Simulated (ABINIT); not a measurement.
TiO2 (P1), treated twice.

```cif
data_structure
_symmetry_space_group_name_H-M 'P 1'
_symmetry_Int_Tables_number 1
_cell_length_a 2.9683
_cell_length_b 4.7076
_cell_length_c 7.2412
_cell_angle_alpha 88.082
_cell_angle_beta 78.178
_cell_angle_gamma 89.997
_cell_volume 98.98
loop_
_atom_site_label
_atom_site_type_symbol
_atom_site_fract_x
_atom_site_fract_y
_atom_site_fract_z
_atom_site_occupancy
Ti1 Ti 0.66171 0.52047 0.68450 1
Ti2 Ti 0.34464 0.48026 0.31696 1
Ti3 Ti 0.00337 0.00039 0.00070 1
O4 O 0.56803 0.81530 0.87283 1
O5 O 0.22941 0.70301 0.54951 1
O6 O 0.90650 0.69184 0.19517 1
O7 O 0.10124 0.30895 0.80624 1
O8 O 0.77793 0.29773 0.45188 1
O9 O 0.44004 0.18544 0.12854 1
```

The cell and positions are those that the Materials Project relaxed with its own functionals (PBE, PBE+U or r2SCAN), kept fixed. This is not the form that TiO2 usually takes at ambient conditions.

The first (ABINIT, G0W0 on LDA, norm-conserving files, 4×2×2 mesh, 86 bands, screening to 50.3 eV, Godby-Needs plasmon pole) moved the gap on the mesh from 2.27 eV to 4.22 eV.

**Question.** What gap does the second give (ABINIT, G0W0 on LDA, norm-conserving files, 4×2×2 mesh, 437 bands, screening to 201.4 eV, Godby-Needs plasmon pole)?

3.90 eV, that is −0.32 eV from the first. More bands and a higher cutoff deepen the correlation part, unequally for the two edges.

A denser mesh or path gives a starting gap of 2.21 eV: the GW mesh misses a band edge, so its gaps are not the fundamental one.

The 4×2×2 mesh is coarse for this cell, which bears on the long-range parts of exchange and screening.

Wall times in the study that this comes from, which may hold more runs than are used here (ABINIT, LDA, TiO2, 9 atoms, cutoff 38 Ha), all on 4 MPI ranks of Arm Neoverse V1, shared host:

| run | k-mesh | bands | screening cutoff | frequencies | wall time |
| --- | --- | --- | --- | --- | --- |
| SCF | 6×4×2 | – | – | – | 2.8 min |
| states at fixed density | 4×2×2 | 479 | – | – | 16 min |
| screening | 4×2×2 | 86 | 1.9 Ha | plasmon pole | 88 s |
| G0W0 self-energy | 4×2×2 | 86 | 1.9 Ha | plasmon pole | 17 s |
| screening | 4×2×2 | 437 | 7.4 Ha | plasmon pole | 25 min |
| G0W0 self-energy | 4×2×2 | 437 | 7.4 Ha | plasmon pole | 14 min |

Each time is that of one step. Some steps read the files of earlier runs, which need not all be listed here.

[Paths, hosts, dates, memory and timing lines, banners, echoed tables and standing remarks are left out of the program output.]

[Logs are printed without paths, hosts, clocks, repeated set-up lines and the standing remarks that a program may print on its own settings, such as how far it seeks lower states.]

[Runs of the session that timed out or met a known fault of the program may be left out.]

[Hosts, paths, dates, database ids (printed as entryN), source tags and the programs' standing remarks are cut or masked in the printed files.]

[G0W0 gaps are taken among the corrected bands and points alone; a level outside them can change the order at an edge.]

[Where the unnamed code stands beside ABINIT at settings called matched, ABINIT's density can come from a denser mesh and the files from another edition; pairs whose starting gaps differed by over 0.03 eV were left out, so agreement reads better than it is.]
